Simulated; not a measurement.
# Charge state −1 of H_i (bond centre, by F) in MgF2 (P4_2/mnm), part 2 of 2

One charge state (−1) of a hydrogen interstitial in MgF2 (P4_2/mnm), run in a cell of 72 host atoms with 1 H put in.

Plane-wave PAW DFT, PBEsol; relaxation and single points of a defect supercell at fixed charge in a uniform background.

So far: The starting structure; Relaxing the atoms, PBEsol.

**3. Single point on the relaxed structure**

Level of this step: plane-wave PAW DFT, PBEsol; single point of a charged defect supercell on the structure relaxed with PBEsol; PAW set soft_1.

Defect states can disperse in a cell of this size, so the energy is taken again at a 2×2×2 shifted mesh, on the relaxed structure. This run also reports how far each state near the gap is spread.

The sampling is now a 2×2×2 shifted mesh.

The input, qm1.point/input.yaml:

```yaml
crystal:
  checkpoint: "../qm1.relax.run"
  host: checkpoint
total_charge: -1
basis:
  ecutwfc: 420
  xc_grid: 2
hamiltonian:
  xc: pbesol
  pseudopotentials: { kind: paw, paw: { folder: soft_1 }, xc_functional: pbe }
kpoints:
  mp_grid: { grid: [2, 2, 2], shift: [0.5, 0.5, 0.5] }
scf:
  occupations: { method: fermi_dirac, width: 0.01 }
  max_iter: 80
output:
  forces: true
  eigenvalues: true
  charged_corrections:
    epsilon: [2.03, 2.03, 2.06]
    static_epsilon: [5.73, 5.73, 4.84]
    defect_position: [0.32573, 0.67427, 0.5]
  eigenstates: { localisation: true }
  populations: true
  band_densities: [{ bands: [v1, v1] }, { bands: [c1, c1] }]
  write_density: true
  write_potential: true
  volumetric_format: npy
  elf: true
checkpoint:
  read: "../qm1.relax.run"
  write: "../qm1.point.run"
  compress: false
  write_wavefunctions: false
  write_every: 100000
```

The run is started by

```console
$ dft run input.yaml --threads 4 --pin off --max-ram 7536MiB --backend cpu --events-out ev --progress --plain --runs-dir out
```

Numbers of over 12 decimals in the logs are rounded to 6 here.

Log:

```text
[...]
crystal.checkpoint: the structure is that of <dir>, a `relax` run, at its step 15: its result, under pbesol at a charge of -1 e; 73 atoms read, 0 with a starting moment; crystal.structure_sha256 for this input is
[...]
Crystal: 73 atoms, lattice volume = 791.292 Å³
Basis set: ecut = 420 eV, 15483 PW (Γ), exchange–correlation on 128×128×128 points (8 copies of the dense FFT grid, shifted against one another)
Bands: 362, of which v1, the nominal top of the filled ones, is band 289 counted from 1 (288 counted from 0)
Symmetry: 1 space group operations
[...]
k-points: 4 of 8 (time reversal used)
[...]
Stability of the state it starts from, as read at its close in the unpolarized treatment: not read negative (Ritz values of 1 − χ₀K, real part plus size of imaginary part, from 1.0 to 1.3, by its mixing steps under no symmetry)
[...]
iter 1 solved again at ethr=2.97e-8 eV; its pass at ethr=3.10e-3 eV (dr2=1.72e-4 eV) is discarded
[...]
SCF iter   3: F=-84436.648377 eV  HF=-84436.648377 eV  |F-HF|=1.11e-7  |Δ(HF+E_count)|=   3.90e-7  Δρ=4.48e-6  dr2=4.41e-8  ethr=1.73e-11  ⟨swp⟩=10.0  Hψ=9011  notcnv=0
SCF 1 converged in 3 iterations: F = -84436.648377 eV  dr2 = 4.41e-8
[...]
SCF converged after 3 iterations
Free energy (F): -84436.648377 eV
[...]
Internal energy: -84436.648377 eV  (E = F + TS)
E sigma→0 (E₀):  -84436.648377 eV
Fermi energy:    7.859928 eV
[...]
--- Forces (eV/Å), atoms counted from 1 ---
  atom   1  Mg     0.00043089     0.00021004     0.00030605
  atom   2  Mg     0.00232642     0.00018494    -0.00023579
  [... 22 atoms left out ...]
  atom  25  Mg    -0.00204448     0.00426075     0.00074630
  [... 1 atom left out ...]
  atom  27  F      0.00130423     0.00073763     0.00048710
  atom  28  F      0.00182804     0.00158764     0.00277192
  atom  29  F     -0.00272838    -0.00291082    -0.00137274
  atom  30  F     -0.00151584     0.00087635    -0.00048330
  [... 2 atoms left out ...]
  atom  33  F      0.00394340    -0.00058401    -0.00455863
  [... 1 atom left out ...]
  atom  35  F     -0.00273849    -0.00242572    -0.00049313
  [... 26 atoms left out ...]
  atom  62  Mg    -0.00144560    -0.00024777    -0.00320896
  [... 5 atoms left out ...]
  atom  68  Mg    -0.00423741     0.00235449    -0.00164937
  [... 4 atoms left out ...]
  atom  73  H      0.00444099    -0.01080739     0.00018820
  max |Σ_I F_I| component: 3.33e-5 eV/Å
[...]
F Makov-Payne    = n/a  (the rows are of the electrons' constant alone; dft place-levels tells what screens the charge)
[...]
--- Band table (eV) ---
[...]
[... further k-points left out ...]
--- Löwdin populations: 73 sites ---
  site symbol       q [e]
     0     Mg      8.3468
     1     Mg      8.3469
  [... 22 atoms left out ...]
    24     Mg      8.4060
  [... 1 atom left out ...]
    26      F      7.7785
    27      F      7.7758
    28      F      7.7774
    29      F      7.7763
  [... 2 atoms left out ...]
    32      F      7.7711
  [... 1 atom left out ...]
    34      F      7.7778
  [... 26 atoms left out ...]
    61     Mg      8.3500
  [... 5 atoms left out ...]
    67     Mg      8.3834
  [... 4 atoms left out ...]
    72      H      1.6411
  spilling = 0.004419 (of n_electrons = 578.000000)
--- Band densities, each state counted as filled ---
  window                                       electrons  max residual (eV)  cut levels
  bands: [v1, v1]                               2.000000             1.8e-9           0
  bands: [c1, c1]                               2.000000             1.6e-4           0
```

It took 81 s on 4 threads of Arm Neoverse V1, shared host; peak memory 4.9 GiB.

Under PBEsol at a 2×2×2 shifted mesh the largest force component on this structure is 0.01 eV/Å.

States next to the filling edge at the first k-point, on the run's own zero (eigenstates.tsv). The participation number counts the atoms that a state is spread over, of 73; bands count from 0.

```tsv
spin	band	energy (eV)	occupation	participation	largest share on	share
both	283	1.984	2.00	18.9	F53	0.13
both	284	2.054	2.00	11.7	F33	0.22
both	285	2.072	2.00	10.8	F29	0.24
both	286	2.143	2.00	12.1	F33	0.20
both	287	2.210	2.00	13.2	F16	0.18
both	288	5.889	2.00	2.6	H73	0.61
both	289	9.833	0.00	68.0	F6	0.02
both	290	10.910	0.00	59.3	F59	0.03
both	291	10.926	0.00	58.6	F21	0.03
both	292	11.234	0.00	51.4	F6	0.05
both	293	11.894	0.00	60.9	F46	0.03
```

Under PBEsol at the first k-point of a 2×2×2 shifted mesh, the highest filled state is spread over 3 of 73 atoms, and the lowest empty one, 3.94 eV above it, is spread over 68 of 73 atoms.

Valence electrons by atom (Löwdin), nearest atoms first, with the excess over far atoms of the same element, which can also hold differences between inequivalent host sites (the log counts sites from 0):

```tsv
atom	distance from the centre (Å)	electrons	excess
Mg25	0.91	8.406	0.059
F28	1.15	7.776	-0.002
H73	1.73	1.641	-
F35	2.23	7.778	0.000
F27	2.26	7.779	0.001
F29	2.27	7.777	0.000
Mg68	2.54	8.383	0.036
F33	2.72	7.771	-0.007
```

Smooth density of the highest filled band in the ab plane at fractional z = 0.500, through the centre, with atoms of Mg and F within 0.45 Å of it.

Values in Å⁻³, 13 rows by 16 columns, each cell a mean:
```
0.00 0.00 0.00 0.00 0.00 0.00 0.00 0.00 0.00 0.06 0.05 0.01 0.00 0.00 0.00 0.00
0.00 0.00 0.00 0.00 0.00 0.01 0.02 0.02 0.01 0.10 0.04 0.00 0.00 0.00 0.00 0.00
0.00 0.00 0.00 0.00 0.01 0.02 0.06 0.07 0.04 0.01 0.00 0.00 0.00 0.00 0.00 0.00
0.00 0.00 0.00 0.00 0.01 0.01 0.05 0.07 0.05 0.02 0.00 0.00 0.00 0.00 0.00 0.00
0.00 0.00 0.00 0.00 0.00 0.01 0.03 0.01 0.01 0.01 0.00 0.00 0.00 0.00 0.00 0.00
0.00 0.00 0.00 0.00 0.00 0.06 0.20 0.01 0.00 0.00 0.00 0.00 0.00 0.00 0.00 0.00
0.00 0.00 0.00 0.00 0.00 0.02 0.01 0.00 0.00 0.00 0.00 0.00 0.00 0.00 0.00 0.00
0.00 0.00 0.00 0.00 0.00 0.00 0.00 0.00 0.00 0.00 0.00 0.00 0.00 0.00 0.00 0.00
0.00 0.00 0.00 0.00 0.00 0.00 0.00 0.00 0.00 0.00 0.00 0.00 0.00 0.00 0.00 0.00
0.00 0.00 0.00 0.00 0.00 0.00 0.00 0.00 0.00 0.00 0.00 0.00 0.00 0.00 0.00 0.00
0.00 0.00 0.00 0.00 0.00 0.00 0.00 0.00 0.00 0.00 0.00 0.00 0.00 0.00 0.00 0.00
0.00 0.00 0.00 0.00 0.00 0.00 0.00 0.00 0.00 0.00 0.00 0.00 0.00 0.00 0.00 0.00
0.00 0.00 0.00 0.00 0.00 0.00 0.00 0.00 0.00 0.00 0.00 0.00 0.00 0.00 0.00 0.00
```
Columns run along a (9.3 Å), rows up along b (9.3 Å). Atoms in or near the plane, at fractional coordinates: Mg at (0.25, 0.25), F at (0.40, 0.09), F at (0.10, 0.40), Mg at (0.27, 0.75), F at (0.37, 0.56), F at (0.09, 0.90), Mg at (0.75, 0.25), F at (0.90, 0.10), F at (0.60, 0.40), Mg at (0.75, 0.75), F at (0.90, 0.60), F at (0.62, 0.92).

Smooth density of the lowest empty band in the ab plane at fractional z = 0.500, through the centre, with atoms of Mg and F within 0.45 Å of it.

Ten steps, logarithmic in the rise over the least value, from '0' (0.02 × 1e-2 Å⁻³) to '9' (2.75 × 1e-2 Å⁻³), each cell a mean:
```
31321344333333147513444444
16972244433332158723455554
17972244433321025513455554
23531343333221001134555554
32223333223332112333455554
44444334123432223345445554
44455433123332234444444444
34455432111222234444432222
34444443100012344555424772
34544432343113444455416983
34544431476223444444414762
44333331255123333344432223
32321333111232133134554454
26872244333331488434555555
17983355544431599435666554
23652455555442255245666655
43234444555544323444566655
55555455455544455546556655
55565454444444555555445444
45566554322124555555442222
35556654258623455555525872
35555554279832444555417993
45555544145413433344414761
44334444310123310123432123
```
Columns run along a (9.3 Å), rows up along b (9.3 Å). Atoms in or near the plane, at fractional coordinates: Mg at (0.25, 0.25), F at (0.40, 0.09), F at (0.10, 0.40), Mg at (0.27, 0.75), F at (0.37, 0.56), F at (0.09, 0.90), Mg at (0.75, 0.25), F at (0.90, 0.10), F at (0.60, 0.40), Mg at (0.75, 0.75), F at (0.90, 0.60), F at (0.62, 0.92).

ELF in the ab plane at fractional z = 0.500, through the centre, with atoms of Mg and F within 0.45 Å of it. It is the smooth field of the valence electrons, not physical close to the nuclei.

Values, 13 rows by 16 columns, each cell a mean:
```
0.54 0.73 0.73 0.28 0.02 0.06 0.13 0.08 0.43 0.74 0.74 0.59 0.06 0.05 0.11 0.10
0.72 0.68 0.77 0.33 0.03 0.02 0.05 0.07 0.35 0.73 0.75 0.45 0.04 0.02 0.02 0.13
0.31 0.54 0.37 0.18 0.25 0.14 0.21 0.47 0.17 0.22 0.22 0.21 0.23 0.06 0.02 0.03
0.03 0.02 0.02 0.20 0.24 0.17 0.17 0.49 0.32 0.04 0.05 0.26 0.24 0.15 0.33 0.24
0.26 0.02 0.02 0.03 0.18 0.50 0.52 0.22 0.06 0.02 0.02 0.04 0.12 0.63 0.73 0.75
0.25 0.04 0.03 0.03 0.51 0.76 0.73 0.58 0.09 0.06 0.03 0.01 0.18 0.72 0.69 0.73
0.26 0.58 0.51 0.11 0.26 0.65 0.65 0.28 0.30 0.62 0.54 0.17 0.03 0.25 0.42 0.24
0.70 0.65 0.76 0.41 0.03 0.06 0.07 0.12 0.68 0.65 0.76 0.44 0.02 0.02 0.02 0.11
0.55 0.75 0.64 0.20 0.13 0.03 0.02 0.07 0.53 0.74 0.60 0.19 0.11 0.03 0.02 0.06
0.07 0.17 0.09 0.26 0.23 0.14 0.05 0.03 0.06 0.15 0.09 0.26 0.24 0.11 0.06 0.04
0.10 0.01 0.02 0.14 0.19 0.33 0.64 0.52 0.11 0.01 0.03 0.16 0.19 0.35 0.67 0.54
0.29 0.02 0.02 0.02 0.22 0.75 0.65 0.76 0.29 0.02 0.02 0.02 0.21 0.76 0.64 0.77
0.13 0.22 0.16 0.03 0.13 0.59 0.73 0.57 0.15 0.33 0.39 0.14 0.10 0.58 0.73 0.55
```
Columns run along a (9.3 Å), rows up along b (9.3 Å). Atoms in or near the plane, at fractional coordinates: Mg at (0.25, 0.25), F at (0.40, 0.09), F at (0.10, 0.40), Mg at (0.27, 0.75), F at (0.37, 0.56), F at (0.09, 0.90), Mg at (0.75, 0.25), F at (0.90, 0.10), F at (0.60, 0.40), Mg at (0.75, 0.75), F at (0.90, 0.60), F at (0.62, 0.92).

From the caveats of place-levels on the PBEsol run of this state at a 2×2×2 shifted mesh, each cut to its opening words:

- charge −1: its displacements don't fall off away from the defect: farther atoms stand 0.046 Å off the host's places

**4. Outcome**

| Property | Result |
| --- | --- |
| charge | −1 |
| total moment | none, the run has no spin polarisation |
| energy gained in the first finished relaxation of this state as set up | 12.01 eV, from the start as set up |
| largest displacement from the places given at the start | 1.73 Å |
| neighbours of H73 | Mg 2.00, Mg 2.20, F 2.21, Mg 2.21, F 2.28, F 2.35, F 2.39 Å |
| correction by place-levels, image charge and alignment (PBEsol) | 0.28 eV |
| highest filled state at the first k-point | spread over 3 of 73 atoms |
| lowest empty state at the first k-point | 3.94 eV above it, spread over 68 of 73 atoms |

In words: At charge −1 the cell relaxes by 12.01 eV from its start (a figure that depends in part on that start) in its first finished relaxation; after the last one (PBEsol) atoms stand up to 1.73 Å from the places given at the start; at the first k-point the highest filled state is spread over 3 of 73 atoms and the lowest empty one lies 3.94 eV above it. place-levels (PBEsol) holds charge −1 at 0 μB, and puts (0/−1) at 4.82 eV (no change of the lowest state) above the valence top, with a gap of 6.89 eV. The energy fell by 12.007 eV from the randomly displaced start; against the sites as typed, H73 ends farthest off, by 1.73 Å, once the mean shift is taken out. H73 ends 1.73 Å from where it was put, so the defect's name tells the start alone. Against a neutral run at the same places, place-levels reads the difference in charge as narrow (0.99 Å where it is widest against the cell, wide from 1.61 Å); the carrier so read can be that of either run. Limits: PBEsol makes the gap too small and tends to spread out bound carriers.

[Logs are printed without paths, hosts, clocks, repeated set-up lines and the standing remarks that a program may print on its own settings, such as how far it seeks lower states.]

[Hosts, paths, dates, database ids (printed as entryN), source tags and the programs' standing remarks are cut or masked in the printed files.]

[A defect's name tells the site on which it was built; relaxed atoms can leave that site.]

[For some hosts the program warned that the k-mesh of the response run may be too coarse for force constants and the static dielectric constant; such warnings are not shown here.]
